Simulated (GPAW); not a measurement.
# Calculated records

Energy-loss spectra of NaH at finite momentum. It takes space group Fm-3m (No. 225, cubic). Conventional cell: a = 4.880 Å, b = 4.880 Å, c = 4.880 Å, α = 90.00°, β = 90.00°, γ = 90.00°. Nearest to Na lie 6 H at 2.44 Å. Nearest to H lie 6 Na at 2.44 Å. Farther neighbours are not listed. The calculation used DFT, revPBE, plane-wave PAW (GPAW data sets), scalar-relativistic, RPA, finite momentum transfer (and 3 further levels or steps) in GPAW 26.7.0, with response mesh 12×12×12, line width 0.1 eV, local field cutoff 30 eV, cutoff 500 eV, momentum 0.186 Å⁻¹, RPA kernel in one of its runs. The centre of weight of the strongest loss peak in the window (loss at finite momentum, q = 0.19 per Å) is 10.7 eV and the centre of weight of the strongest loss peak in the window (loss with ALDA, q = 0.56 per Å) is 11.5 eV. It took 4 runs, 56 s in all on 1 thread of Intel Xeon Platinum 8488C (Sapphire Rapids), shared host (the runs of this entry). At q = 0.19 Å⁻¹ the loss function has distinct maxima near 9.6 eV, 10.2 eV, 11.0 eV and 12.0 eV.  Heights and fine structure depend on the k-mesh and the broadening typed. The window ends at 30 eV, and stronger loss can lie above it. Excitons are missing, and the revPBE gap shifts the onset of loss.

[Hosts, paths, dates, database ids (printed as entryN), source tags and the programs' standing remarks are cut or masked in the printed files.]
